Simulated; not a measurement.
# Cr3Te4: which magnetic order is lowest, part 2 of 2

Does Cr3Te4 prefer parallel or opposed moments?

Plane-wave spin-polarised DFT; first run at PBEsol with U = 3.5 eV on Cr d; each input names its own settings.

So far, largest site moment (μB): step 2 (run 1 (ferro +++)) 3.78; step 3 (run 2 (ferri +−−)) 3.80; step 4 (run 3 (antiferro q=(1/2,1/2,0) +−+−+−)) 3.80.

### Step 5. Order 4, typed as antiferro q=(0,0,1/2) +−+−+−

Level of this step: PBEsol with U = 3.5 eV on Cr d; plane-wave spin-polarised DFT, collinear, default PAW files, self-consistent single point.

A self-consistent run from these starting moments shows which magnetic state they lead to.

The shells start from the occupation matrices of the lowest run so far, in the hope that the orders share one orbital state.

The cell is doubled to 14 atoms to hold this order.

This run holds the same structure in another cell (a 14.803 → 7.402 Å, b 14.252 → 7.402 Å, c 6.984 → 13.968 Å, α 118.1 → 116.9°, γ 15.7 → 31.4°).

input.yaml reads:

```yaml
crystal:
  lattice:
    - [7.1258971325, -2.00129484, 0.0]
    - [7.1258971325, 2.00129484, 0.0]
    - [-6.5717423954, 0.0, 12.3254405254]
  atoms:
    - { symbol: Cr, position: [0.0, 0.0, 0.0], spin: 3.0 }
    - { symbol: Cr, position: [0.0, 0.0, 0.5], spin: -3.0 }
    - { symbol: Cr, position: [0.7406675, 0.7406675, 0.36142521], spin: 3.0 }
    - { symbol: Cr, position: [0.7406675, 0.7406675, 0.86142521], spin: -3.0 }
    - { symbol: Cr, position: [0.2593325, 0.2593325, 0.13857479], spin: 3.0 }
    - { symbol: Cr, position: [0.2593325, 0.2593325, 0.63857479], spin: -3.0 }
    - { symbol: Te, position: [0.63333127, 0.63333127, 0.4866826] }
    - { symbol: Te, position: [0.63333127, 0.63333127, 0.9866826] }
    - { symbol: Te, position: [0.36666873, 0.36666873, 0.0133174] }
    - { symbol: Te, position: [0.36666873, 0.36666873, 0.5133174] }
    - { symbol: Te, position: [0.87738752, 0.87738752, 0.273920875] }
    - { symbol: Te, position: [0.87738752, 0.87738752, 0.773920875] }
    - { symbol: Te, position: [0.12261248, 0.12261248, 0.226079125] }
    - { symbol: Te, position: [0.12261248, 0.12261248, 0.726079125] }
magnetization:
  spin_polarized: true
kpoints:
  mp_grid: { grid: [6, 6, 2] }
hamiltonian:
  xc: pbesol
  hubbard:
    occupation_matrices:
      a0_more:
        matrix:
          - [0.8182, 0.0297, 0.0, 0.0035, 0.0]
          - [0.0297, 0.9694, 0.0, -0.0032, 0.0]
          - [0.0, 0.0, 0.9724, 0.0, -0.0183]
          - [0.0035, -0.0032, 0.0, 0.9847, 0.0]
          - [0.0, 0.0, -0.0183, 0.0, 0.8019]
      a0_less:
        matrix:
          - [0.1379, -0.0139, 0.0, -0.0009, 0.0]
          - [-0.0139, 0.0455, 0.0, -0.0077, 0.0]
          - [0.0, 0.0, 0.0361, 0.0, 0.0091]
          - [-0.0009, -0.0077, 0.0, 0.0378, 0.0]
          - [0.0, 0.0, 0.0091, 0.0, 0.1372]
      a1_more:
        matrix:
          - [0.9676, 0.0372, 0.0, 0.0408, 0.0]
          - [0.0372, 0.8776, 0.0, -0.1096, 0.0]
          - [0.0, 0.0, 0.8024, 0.0, 0.0908]
          - [0.0408, -0.1096, 0.0, 0.869, 0.0]
          - [0.0, 0.0, 0.0908, 0.0, 0.9367]
      a1_less:
        matrix:
          - [0.044, -0.0174, 0.0, -0.0194, 0.0]
          - [-0.0174, 0.103, 0.0, 0.061, 0.0]
          - [0.0, 0.0, 0.1443, 0.0, -0.0491]
          - [-0.0194, 0.061, 0.0, 0.1057, 0.0]
          - [0.0, 0.0, -0.0491, 0.0, 0.0636]
      a2_more:
        matrix:
          - [0.9676, 0.0372, 0.0, 0.0408, 0.0]
          - [0.0372, 0.8776, 0.0, -0.1096, 0.0]
          - [0.0, 0.0, 0.8024, 0.0, 0.0908]
          - [0.0408, -0.1096, 0.0, 0.869, 0.0]
          - [0.0, 0.0, 0.0908, 0.0, 0.9367]
      a2_less:
        matrix:
          - [0.044, -0.0174, 0.0, -0.0194, 0.0]
          - [-0.0174, 0.103, 0.0, 0.061, 0.0]
          - [0.0, 0.0, 0.1443, 0.0, -0.0491]
          - [-0.0194, 0.061, 0.0, 0.1057, 0.0]
          - [0.0, 0.0, -0.0491, 0.0, 0.0636]
    sites:
      - { site: 0, l: d, u_eff: 3.5, starting_ns: [{ spin: up, occupation_matrix: a0_more }, { spin: down, occupation_matrix: a0_less }] }
      - { site: 1, l: d, u_eff: 3.5, starting_ns: [{ spin: up, occupation_matrix: a0_less }, { spin: down, occupation_matrix: a0_more }] }
      - { site: 2, l: d, u_eff: 3.5, starting_ns: [{ spin: up, occupation_matrix: a1_more }, { spin: down, occupation_matrix: a1_less }] }
      - { site: 3, l: d, u_eff: 3.5, starting_ns: [{ spin: up, occupation_matrix: a1_less }, { spin: down, occupation_matrix: a1_more }] }
      - { site: 4, l: d, u_eff: 3.5, starting_ns: [{ spin: up, occupation_matrix: a2_more }, { spin: down, occupation_matrix: a2_less }] }
      - { site: 5, l: d, u_eff: 3.5, starting_ns: [{ spin: up, occupation_matrix: a2_less }, { spin: down, occupation_matrix: a2_more }] }
    projectors: ortho-atomic
scf:
  occupations: { method: fermi_dirac, width: 0.1 }
  lower_state_search: "off"
checkpoint:
  write: ground.run
  compress: false
  write_wavefunctions: false
  write_every: 100000
```

On the command line:

```console
dft run input.yaml --threads 4 --pin off --max-ram 8192MiB --backend cpu --events-out ev --progress --plain --runs-dir out
```

Numbers of over 12 decimals in the logs are rounded to 6 here.

Output:

```text
[...]
Crystal: 14 atoms, lattice volume = 351.547 Å³
Basis set: ecut = 420 eV, 6899 PW (Γ)
Bands: 138, of which v1, the nominal top of the filled ones, is band 106 counted from 1 (105 counted from 0)
Symmetry: 2 space group operations
[...]
k-points: 26 of 72 (time reversal used)
[...]
Starting moments: Σ|m| = 18 μB on 6 of 14 sites
[...]
Free energy (F): -75297.870670 eV
[...]
Internal energy: -75297.719759 eV  (E = F + TS)
E sigma→0 (E₀):  -75297.795214 eV
Entropy (-TS):   -0.150911 eV (-10.779 meV/atom)
Fermi energy:    10.351245 eV
[...]
--- Specified on-site occupations, and those of the state reported ---
  electrons in the specified blocks: 29.5378 specified, 29.4057 found
[...]
and 4 further, of a largest change up to 0.0045
Occupation matrices written to <dir>
[key lines of the parts left out:]
SCF converged after 15 iterations
Magnetization: 0.0000 μB (106.0000 up, 106.0000 down)
```

Run time: 37 s. Hardware: 4 threads of Intel Xeon at 2.60GHz (Ice Lake), shared host; peak memory 2.5 GiB; 2.4 min of CPU time.

The program warns that the typed orbital occupations were not kept in this run.

The run ends antiferromagnetic, with moments up to 3.80 μB, 42.0 meV an atom above the first run in free energy.

### Step 6. Energies of the orders

Lowest of the starts tried; no proof of the ground state. Ranking, by row:

```csv
typed order,final state,order kept,energy over the lowest (meV an atom),energy (meV a magnetic atom),largest moment (μB),net moment (μB a cell),atoms
ferro +++,ferromagnetic,yes,0,0,3.778,10.13,7
"antiferro q=(0,0,1/2) +-+-+-",antiferromagnetic,yes,41.96,97.9,3.804,0,14
"antiferro q=(1/2,1/2,0) +-+-+-",antiferromagnetic,yes,64.96,151.6,3.801,0,14
ferri +--,ferrimagnetic,yes,74.56,174,3.798,-2.847,7
```

### Step 7. Against a Heisenberg model

Couplings from a run on the lowest state (constrained moments), the nearest shells, then any above a tenth of the largest J:

```csv
pair,distance (Å),mean J (meV),range within the shell (meV)
Cr–Cr,3.27,6.01,0
Cr–Cr,3.81,15.1,0
Cr–Cr,4.00,7.31,6.5
Cr–Cr,4.25,6.29,0
Cr–Cr,5.00,9.08,0
Cr–Cr,5.08,5.11,0
Cr–Cr,5.17,6.58,0
Cr–Cr,6.05,0.244,0
Cr–Cr,9.27,-3.80,0
```

With E = −Σ J e·e over ordered pairs, summed pair by pair out to 11.86 Å, the orders cost (meV a magnetic atom):

```csv
typed order,self-consistent,from the couplings
ferro +++,0.0,0.0
"antiferro q=(0,0,1/2) +-+-+-",97.9,93.8
"antiferro q=(1/2,1/2,0) +-+-+-",151.6,144.7
ferri +--,174.0,135.5
```

### Step 8. Results

```yaml
lowest_state_found: ferromagnetic (typed ferro +++)
largest_site_moment_in_that_state: 3.78 μB
net_moment_a_cell_in_that_state: 10.1 μB
next_state: antiferromagnetic, 97.9 meV a magnetic atom higher
```

Of the runs that finished, the ferromagnetic state from the start «ferro +++» lies lowest, with moments up to 3.78 μB, 98 meV a magnetic atom below the next, an antiferromagnetic state. The moments on Cr change by no more than 2 % between the orders, so they keep their size. Some runs did not keep the orbital occupations they were started from; how far that moves their energies was not tested. The couplings rank the orders otherwise than the self-consistent runs; why was not tested.

To bear in mind: Only free energies at a smearing of 0.1 eV are compared; with states at the Fermi level the differences shift at zero width. Only 4 distinct collinear end states were compared; further patterns, canted and longer-period orders are not in the ranking. The cell is a computed entry of a database, at its computed volume; whether it is the phase that this substance takes at low temperature was not checked, so the results belong to this structure alone. This state has no gap, for one spin at least. Whether the real crystal is a metal was not checked: correlation or a distortion that this level or cell lacks can open a gap in such compounds, and a U can create order in a metal.

[Logs and program files are shortened in this print: banners, set-up blocks, solver, clock and traceback lines can be left out without a mark of their own.]

[Logs are printed without paths, hosts, clocks, repeated set-up lines and the standing remarks that a program may print on its own settings, such as how far it seeks lower states.]

[Hosts, paths, dates, database ids (printed as entryN), source tags and the programs' standing remarks are cut or masked in the printed files.]

[Where a cell is said to come from a database of computed structures, the database is the Materials Project.]
